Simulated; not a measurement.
## BP (F-43m): H_i (bond centre, by P), q = +1

How does the lattice of BP (F-43m) respond to H_i (bond centre, by P) at charge +1, and which states lie at the filling edge? The model is a cell of 54 host atoms with 1 H put in.

Main program and level: unnamed code; plane-wave PAW DFT, r2SCAN; relaxation and single points of a defect supercell at fixed charge in a uniform background.

Report form: the programs' logs are mostly left out.

## (1) The structure

The cell holds 55 atoms: 27 B, 27 P and 1 H. Its edges and angles: a = 9.623 Å, b = 9.623 Å, c = 9.623 Å, α = 60.0°, β = 60.0°, γ = 60.0°. It derives from BP (space group F-43m). Nearest the centre at fractional (0.292, 0.625, 0.625): H55 at 0.00 Å, B35 at 0.98 Å, P10 at 0.98 Å, P28 at 2.47 Å, P16 at 2.47 Å, P12 at 2.47 Å, B29 at 2.47 Å, B33 at 2.47 Å. The cell carries charge +1.

As a file:

```xyz
55
Lattice="0.0000 6.8048 6.8048 6.8048 0.0000 6.8048 6.8048 6.8048 0.0000" Properties=species:S:1:pos:R:3 pbc="T T T"
B     0.0000    0.0000    0.0000
P     3.4024    3.4024    3.4024
B     2.2683    2.2683    0.0000
P     5.6707    5.6707    3.4024
B     4.5365    4.5365    0.0000
P     7.9389    7.9389    3.4024
B     2.2683    0.0000    2.2683
P     5.6707    3.4024    5.6707
B     4.5365    2.2683    2.2683
P     7.9389    5.6707    5.6707
B     6.8048    4.5365    2.2683
P    10.2072    7.9389    5.6707
B     4.5365    0.0000    4.5365
P     7.9389    3.4024    7.9389
B     6.8048    2.2683    4.5365
P    10.2072    5.6707    7.9389
B     9.0731    4.5365    4.5365
P    12.4755    7.9389    7.9389
B     0.0000    2.2683    2.2683
P     3.4024    5.6707    5.6707
B     2.2683    4.5365    2.2683
P     5.6707    7.9389    5.6707
B     4.5365    6.8048    2.2683
P     7.9389   10.2072    5.6707
B     2.2683    2.2683    4.5365
P     5.6707    5.6707    7.9389
B     4.5365    4.5365    4.5365
P     7.9389    7.9389    7.9389
B     6.8048    6.8048    4.5365
P    10.2072   10.2072    7.9389
B     4.5365    2.2683    6.8048
P     7.9389    5.6707   10.2072
B     6.8048    4.5365    6.8048
P    10.2072    7.9389   10.2072
B     9.0731    6.8048    6.8048
P    12.4755   10.2072   10.2072
B     0.0000    4.5365    4.5365
P     3.4024    7.9389    7.9389
B     2.2683    6.8048    4.5365
P     5.6707   10.2072    7.9389
B     4.5365    9.0731    4.5365
P     7.9389   12.4755    7.9389
B     2.2683    4.5365    6.8048
P     5.6707    7.9389   10.2072
B     4.5365    6.8048    6.8048
P     7.9389   10.2072   10.2072
B     6.8048    9.0731    6.8048
P    10.2072   12.4755   10.2072
B     4.5365    4.5365    9.0731
P     7.9389    7.9389   12.4755
B     6.8048    6.8048    9.0731
P    10.2072   10.2072   12.4755
B     9.0731    9.0731    9.0731
P    12.4755   12.4755   12.4755
H     8.5060    6.2377    6.2377
```

Screening for the image-charge correction: ε∞ = 9.31, ε0 = 9.42, computed on the host (DFPT, PBEsol, on the r2SCAN cell), and a cell off the functional's own equilibrium shifts the ionic part.

The cell's shortest repeat is 9.6 Å.

## (2) Geometry, r2SCAN

Each atom starts 0.05 Å or so off its site in a random direction: a symmetric start keeps its symmetry, and would miss off-centre moves and Jahn–Teller distortions. Forces are taken on a 2×2×2 shifted mesh. The cell holds 1 electron fewer than the neutral one, with a uniform background that keeps it neutral on the whole.

Input file qp1.relax/input.yaml:

```yaml
crystal:
  lattice:
    - [0.0, 2.26826757, 2.26826757]
    - [2.26826757, 0.0, 2.26826757]
    - [2.26826757, 2.26826757, 0.0]
  atoms:
    - { symbol: B, position: [0.0, 0.0, 0.0] }
    - { symbol: P, position: [0.75, 0.75, 0.75] }
  supercell: [3, 3, 3]
  defects: [{ interstitial: { symbol: H, position: [0.291667, 0.625, 0.625] } }]
total_charge: 1
basis:
  ecutwfc: 500
  xc_grid: 2
hamiltonian:
  xc: r2scan
kpoints:
  mp_grid: { grid: [2, 2, 2], shift: [0.5, 0.5, 0.5] }
scf:
  occupations: { method: fixed }
  max_iter: 60
output:
  forces: true
  charged_corrections: { epsilon: 9.31, static_epsilon: 9.42 }
relax:
  f_tol: 0.02
  max_steps: 80
  random_displacement: { amplitude: 0.05, seed: 5829 }
checkpoint:
  write: "../qp1.relax.run"
  compress: false
  write_wavefunctions: true
  write_every: 100000
```

Started as:

```
dft run input.yaml --threads 4 --pin off --max-ram 7536MiB --backend cpu --events-out ev --progress --plain --runs-dir out
```

It took 5.4 min on 4 threads of Arm Neoverse V1, shared host; peak memory 3 GiB; 21 min of CPU time.

Relaxation path:

| step | energy less that of the first step (eV) | largest force component (eV/Å) |
| --- | --- | --- |
| 1 | 0.0000 | 19.1019 |
| 2 | -5.1937 | 7.2390 |
| 3 | -6.9880 | 2.8222 |
| 4 | -7.3338 | 0.4218 |
| 5 | -7.3852 | 0.1960 |
| 6 | -7.3956 | 0.2115 |
| 7 | -7.4002 | 0.0681 |
| 8 | -7.4006 | 0.1045 |
| 9 | -7.4013 | 0.0583 |
| 10 | -7.4019 | 0.0178 |
| 11 | -7.4019 | 0.0178 |
| 12 | -7.4021 | 0.0461 |
| 13 | -7.4022 | 0.0230 |
| 14 | -7.4023 | 0.0184 |
| 15 | -7.4023 | 0.0073 |
| 16 | -7.4024 | 0.0058 |

The atoms that moved most (Å, from the sites as typed, ahead of the random displacement, the mean shift of all atoms taken out):

| atom | dx | dy | dz | length |
| --- | --- | --- | --- | --- |
| H55 | -0.372 | 0.264 | 0.281 | 0.536 |
| P10 | -0.161 | -0.177 | -0.177 | 0.298 |
| B35 | 0.173 | 0.158 | 0.158 | 0.282 |
| P28 | 0.018 | 0.067 | 0.066 | 0.096 |
| B33 | -0.037 | -0.054 | -0.011 | 0.067 |
| B29 | -0.036 | -0.010 | -0.054 | 0.065 |
| B53 | 0.035 | 0.037 | 0.037 | 0.064 |
| B17 | 0.044 | -0.014 | -0.014 | 0.048 |

The largest force component ends at 0.0058 eV/Å, within the tolerance of 0.02 eV/Å. The energy fell by 7.40 eV, counted from the randomly displaced start.

Neighbours of H55 at the end:

| atom | distance (Å) |
| --- | --- |
| B35 | 1.283 |
| P10 | 1.481 |
| P28 | 2.122 |
| B33 | 2.454 |
| B29 | 2.469 |
| P16 | 2.688 |
| P12 | 2.702 |
| B51 | 2.882 |
| B47 | 2.896 |

## (3) Single point on the relaxed structure

This run also reports how far each state near the gap is spread.

Input file qp1.point/input.yaml:

```yaml
crystal:
  checkpoint: "../qp1.relax.run"
  host: checkpoint
total_charge: 1
basis:
  ecutwfc: 500
  xc_grid: 2
hamiltonian:
  xc: r2scan
kpoints:
  mp_grid: { grid: [2, 2, 2], shift: [0.5, 0.5, 0.5] }
scf:
  occupations: { method: fixed }
  max_iter: 60
output:
  forces: true
  eigenvalues: true
  charged_corrections:
    epsilon: 9.31
    static_epsilon: 9.42
    defect_position: [0.291667, 0.625, 0.625]
  eigenstates: { localisation: true }
  populations: true
  band_densities: [{ bands: [v1, v1] }, { bands: [c1, c1] }]
  write_density: true
  write_potential: true
  volumetric_format: npy
checkpoint:
  read: "../qp1.relax.run"
  write: "../qp1.point.run"
  compress: false
  write_wavefunctions: false
  write_every: 100000
```

It took 27 s on 4 threads; peak memory 2.6 GiB; 1.8 min of CPU time.

From eigenstates.tsv, first k-point; energies on the run's zero. The participation number counts the atoms that a state is spread over, of 55; bands count from 0.

| spin | band | energy (eV) | occupation | participation | largest share on | share |
| --- | --- | --- | --- | --- | --- | --- |
| both | 102 | 7.739 | 2.00 | 46.8 | B51 | 0.03 |
| both | 103 | 8.055 | 2.00 | 52.9 | B45 | 0.03 |
| both | 104 | 8.057 | 2.00 | 53.0 | B3 | 0.03 |
| both | 105 | 8.236 | 2.00 | 52.5 | B9 | 0.03 |
| both | 106 | 9.004 | 2.00 | 52.8 | B1 | 0.02 |
| both | 107 | 9.006 | 2.00 | 52.7 | B27 | 0.02 |
| both | 108 | 10.435 | 0.00 | 14.8 | P10 | 0.20 |
| both | 109 | 11.072 | 0.00 | 53.8 | P10 | 0.03 |
| both | 110 | 11.102 | 0.00 | 53.9 | P10 | 0.02 |
| both | 111 | 11.135 | 0.00 | 43.7 | B35 | 0.07 |
| both | 112 | 11.430 | 0.00 | 51.9 | B17 | 0.03 |

Under r2SCAN at the first k-point of a 2×2×2 shifted mesh, the highest filled state is spread over 53 of 55 atoms, and the lowest empty one, 1.43 eV above it, is spread over 15 of 55 atoms.

Löwdin populations of the atoms near the centre, and their excess over far atoms of the same element, which can also hold differences between inequivalent host sites (the log counts sites from 0):

| atom | distance from the centre (Å) | electrons | excess |
| --- | --- | --- | --- |
| H55 | 0.53 | 0.929 | - |
| B35 | 1.26 | 3.509 | -0.169 |
| P10 | 1.28 | 4.104 | -0.125 |
| P12 | 2.50 | 4.226 | -0.003 |
| B17 | 2.50 | 3.692 | 0.014 |
| P16 | 2.51 | 4.226 | -0.003 |
| B29 | 2.53 | 3.694 | 0.015 |
| B33 | 2.54 | 3.693 | 0.015 |

Smooth density of the highest filled band in the ac plane at fractional y = 0.625, through the centre, with atoms of P and B and H within 0.45 Å of it.

Values in units of 1e-2 Å⁻³, 13 rows by 16 columns, each cell a mean:
```
0.4 1.4 1.7 0.6 0.0 0.2 1.3 1.9 1.2 0.1 0.1 0.8 1.6 1.5 0.3 0.0
0.1 0.2 0.6 0.5 0.3 0.1 0.2 0.5 0.7 0.6 0.4 0.1 0.3 0.6 0.5 0.4
0.4 0.0 0.0 0.2 0.7 0.6 0.1 0.0 0.2 0.9 1.1 0.3 0.0 0.1 0.5 1.0
0.7 0.3 0.1 0.0 0.3 0.6 0.6 0.3 0.1 0.3 1.0 0.7 0.4 0.1 0.2 0.8
0.4 1.0 0.8 0.2 0.0 0.1 0.8 1.1 0.6 0.1 0.1 0.9 1.6 1.1 0.2 0.1
0.1 0.4 0.8 0.3 0.1 0.0 0.1 0.4 0.5 0.3 0.1 0.1 0.6 1.0 0.4 0.2
0.4 0.0 0.1 0.3 0.6 0.3 0.0 0.0 0.2 0.9 0.9 0.2 0.0 0.1 0.6 1.1
0.7 0.2 0.1 0.1 0.5 0.5 0.2 0.1 0.1 0.5 1.0 0.5 0.2 0.1 0.3 1.1
1.0 1.5 1.0 0.3 0.1 0.5 1.3 1.1 0.4 0.1 0.4 1.3 1.3 0.7 0.1 0.2
0.2 1.1 1.7 0.8 0.1 0.1 0.8 1.3 1.0 0.2 0.1 0.5 1.2 1.3 0.3 0.1
0.2 0.1 0.3 0.5 0.7 0.3 0.1 0.2 0.3 0.8 0.6 0.1 0.1 0.3 0.6 0.7
0.5 0.1 0.0 0.2 1.0 0.8 0.2 0.0 0.1 0.7 1.0 0.3 0.1 0.0 0.4 1.1
0.9 0.9 0.5 0.1 0.3 0.7 1.0 0.7 0.2 0.2 0.6 0.9 0.7 0.3 0.1 0.5
```
Columns run along a (9.6 Å), rows up along c (9.6 Å). Atoms in or near the plane, at fractional coordinates: P at (0.25, 0.25), P at (0.24, 0.57), P at (0.25, 0.92), B at (0.00, 0.00), B at (0.00, 0.33), B at (0.99, 0.67), P at (0.58, 0.25), P at (0.59, 0.58), P at (0.58, 0.92), B at (0.33, 0.00), B at (0.33, 0.33), B at (0.34, 0.68), P at (0.91, 0.25), P at (0.92, 0.58) and more.

Smooth density of the lowest empty band in the ac plane at fractional y = 0.625, through the centre, with atoms of P and B and H within 0.45 Å of it.

Ten steps, logarithmic in the rise over the least value, from '_' (0.00 Å⁻³) to '@' (0.18 Å⁻³), each cell a mean:
```
::--::..__::----::::..........______........________..
..::::..____..::....________..________..............__
____........__..::::::......::..________......::--::..
..______..::--..::------::::::::......____......::--::
..__......::====::--====----::......::....__..........
....::::....==**++--==++++==--......----::....::::....
..::--====::--##%%##==++++++==::::::--++==::::--====--
::::--++****==**@@@@%%====++++--::====++**==--==++++++
--..::==##%%##++##@@@@##====++==::==++++**++==++****++
----====++%%@@%%**%%@@##++--==--::==++++++++====++**++
::--++****++##%%##++****++----::..==++====--------==--
..--++####**++##%%**--::--::::::..::--==--::....::--::
__::==**####++==****==..____..........::::::____..::::
....--==++**++----++==::______..::::..........____..::
......::--==--::::----::________::::::........____..::
................::::::......____..::::..____..____....
::::........--======::....::::..__......____________..
......::::::--++++++--..__::--::____....____________..
__......::::::==++++--::__..::::..____________________
__________::--------::..........______________________
__________..--====::..______....____....______________
______....::--==++==::..________..........____________
....__..::::--==++++==::..______....::::....________..
::::..__::----====------::....____..::::::..________..
```
Columns run along a (9.6 Å), rows up along c (9.6 Å). Atoms in or near the plane, at fractional coordinates: P at (0.25, 0.25), P at (0.24, 0.57), P at (0.25, 0.92), B at (0.00, 0.00), B at (0.00, 0.33), B at (0.99, 0.67), P at (0.58, 0.25), P at (0.59, 0.58), P at (0.58, 0.92), B at (0.33, 0.00), B at (0.33, 0.33), B at (0.34, 0.68), P at (0.91, 0.25), P at (0.92, 0.58) and more.

Valence density in the ac plane at fractional y = 0.625, through the centre, with atoms of P and B and H within 0.45 Å of it. It is the smooth field of the valence electrons, not physical close to the nuclei.

Values in units of 1e-1 e/Å³, 13 rows by 16 columns, each cell a mean:
```
6.5 6.8 8.5 6.0 8.1 7.3 6.4 8.1 6.9 7.1 8.1 6.2 7.5 8.0 6.1 8.6
4.2 2.4 4.2 5.5 6.4 5.7 2.7 3.4 5.7 5.4 6.5 3.3 2.7 5.2 5.2 6.7
4.5 1.3 1.0 3.2 7.8 7.2 2.6 1.1 2.4 6.6 7.8 3.3 1.1 1.6 5.3 8.4
6.3 3.5 1.6 1.5 3.9 6.9 5.8 3.3 2.6 4.5 7.1 5.8 3.3 2.3 3.7 6.9
6.8 7.8 7.0 4.5 5.1 8.4 7.5 7.9 7.0 7.2 8.2 6.8 7.8 7.2 6.5 8.0
5.0 4.5 7.4 5.3 6.5 9.4 6.3 4.5 6.3 4.4 7.0 4.4 4.2 6.8 4.4 6.8
4.2 1.5 2.6 6.1 8.2 4.9 2.0 1.2 3.1 7.2 7.6 3.2 1.2 2.4 6.2 8.2
5.9 2.5 1.5 3.2 7.2 6.7 3.0 1.5 1.9 4.7 7.4 4.8 2.0 1.5 3.5 7.3
6.5 6.8 5.6 5.2 7.1 6.8 6.9 6.0 5.3 6.6 7.1 6.8 6.6 5.4 5.9 7.4
5.8 5.6 8.0 5.4 7.3 7.0 5.4 7.2 6.5 5.7 7.5 5.1 6.1 7.7 4.8 7.9
4.0 1.7 3.0 5.7 7.1 5.5 2.1 2.1 4.8 6.8 6.6 2.8 1.7 3.8 6.2 7.3
5.2 1.7 1.1 3.0 7.3 6.8 2.6 1.1 1.9 5.6 7.7 3.7 1.3 1.4 4.2 7.9
6.4 5.5 4.0 4.2 6.3 6.7 6.0 4.2 3.7 5.4 6.8 6.3 4.8 3.7 4.6 6.8
```
Columns run along a (9.6 Å), rows up along c (9.6 Å). Atoms in or near the plane, at fractional coordinates: P at (0.25, 0.25), P at (0.24, 0.57), P at (0.25, 0.92), B at (0.00, 0.00), B at (0.00, 0.33), B at (0.99, 0.67), P at (0.58, 0.25), P at (0.59, 0.58), P at (0.58, 0.92), B at (0.33, 0.00), B at (0.33, 0.33), B at (0.34, 0.68), P at (0.91, 0.25), P at (0.92, 0.58) and more.

## (4) One more run at this charge

The first relaxation is repeated from another random start, with a change in its input.

Input file qp1.try0/input.yaml:

```yaml
crystal:
  lattice:
    - [0.0, 2.26826757, 2.26826757]
    - [2.26826757, 0.0, 2.26826757]
    - [2.26826757, 2.26826757, 0.0]
  atoms:
    - { symbol: B, position: [0.0, 0.0, 0.0] }
    - { symbol: P, position: [0.75, 0.75, 0.75] }
  supercell: [3, 3, 3]
  defects: [{ interstitial: { symbol: H, position: [0.291667, 0.625, 0.625] } }]
total_charge: 1
basis:
  ecutwfc: 500
  xc_grid: 2
hamiltonian:
  xc: r2scan
kpoints:
  mp_grid: { grid: [2, 2, 2], shift: [0.5, 0.5, 0.5] }
scf:
  occupations: { method: fixed }
  max_iter: 60
output:
  forces: true
  charged_corrections:
    epsilon: 9.31
    static_epsilon: 9.42
    defect_position: [0.291667, 0.625, 0.625]
relax:
  f_tol: 0.02
  max_steps: 40
  random_displacement: { amplitude: 0.2, seed: 5927 }
```

Wall time 3.2 min (4 threads); peak memory 2.7 GiB; 12 min of CPU time.

The change under test: another random start. Keys that steer the run, such as step limits, occupations and the start, can differ too, as the input shows.

The steps of the relaxation:

| step | energy less that of the first step (eV) | largest force component (eV/Å) |
| --- | --- | --- |
| 1 | 0.0000 | 8.2455 |
| 2 | -18.6512 | 4.3559 |
| 3 | -24.2345 | 1.1104 |
| 4 | -24.5561 | 0.3353 |
| 5 | -24.5735 | 0.0584 |
| 6 | -24.5751 | 0.0496 |
| 7 | -24.5757 | 0.0169 |
| 8 | -24.5758 | 0.0179 |

The atoms that moved most (Å, from the sites as typed, ahead of the random displacement, the mean shift of all atoms taken out):

| atom | dx | dy | dz | length |
| --- | --- | --- | --- | --- |
| H55 | -0.369 | 0.335 | 0.209 | 0.540 |
| P10 | -0.161 | -0.178 | -0.174 | 0.297 |
| B35 | 0.173 | 0.157 | 0.158 | 0.282 |
| P28 | 0.018 | 0.065 | 0.068 | 0.096 |
| B29 | -0.041 | -0.015 | -0.057 | 0.072 |
| B53 | 0.035 | 0.037 | 0.038 | 0.063 |
| B33 | -0.032 | -0.051 | -0.006 | 0.060 |
| P4 | -0.029 | -0.022 | -0.036 | 0.051 |

With the change (another random start) the relaxation ends 0.000 eV above the first, level with it.

## (5) Summary of results

| Quantity | Value |
| --- | --- |
| charge | +1 |
| total moment | none, the run has no spin polarisation |
| energy gained in the first finished relaxation of this state as set up | 7.40 eV, from the start as set up |
| largest displacement from the places given at the start | 0.54 Å |
| neighbours of H55 | B 1.28, P 1.48, P 2.12, B 2.45, B 2.47, P 2.69, P 2.70 Å |
| correction by place-levels, image charge and alignment (r2SCAN) | 0.28 eV |
| highest filled state at the first k-point | spread over 53 of 55 atoms |
| lowest empty state at the first k-point | 1.43 eV above it, spread over 15 of 55 atoms |

**Reading.** At charge +1 the cell relaxes by 7.40 eV from its start (a figure that depends in part on that start) in its first finished relaxation; after the last one (r2SCAN) atoms stand up to 0.54 Å from the places given at the start; at the first k-point the highest filled state is spread over 53 of 55 atoms and the lowest empty one lies 1.43 eV above it. place-levels (r2SCAN) holds charge +1 at 0 μB, and puts (+1/0) at 0.71 eV above the valence top, with a gap of 1.41 eV. The energy fell by 7.402 eV from the randomly displaced start; against the sites as typed, H55 ends farthest off, by 0.54 Å, once the mean shift is taken out. Against a neutral run at the same places, place-levels reads the difference in charge as narrow (1.36 Å where it is widest against the cell, wide from 1.36 Å); the carrier so read can be that of either run. With the change (another random start) the relaxation ends 0.000 eV above the first, level with it. Limits: r2SCAN makes the gap too small and tends to spread out bound carriers.

[Logs are printed without paths, hosts, clocks, repeated set-up lines and the standing remarks that a program may print on its own settings, such as how far it seeks lower states.]

[Hosts, paths, dates, database ids (printed as entryN), source tags and the programs' standing remarks are cut or masked in the printed files.]

[A defect's name tells the site on which it was built; relaxed atoms can leave that site.]

[For some hosts the program warned that the k-mesh of the response run may be too coarse for force constants and the static dielectric constant; such warnings are not shown here.]
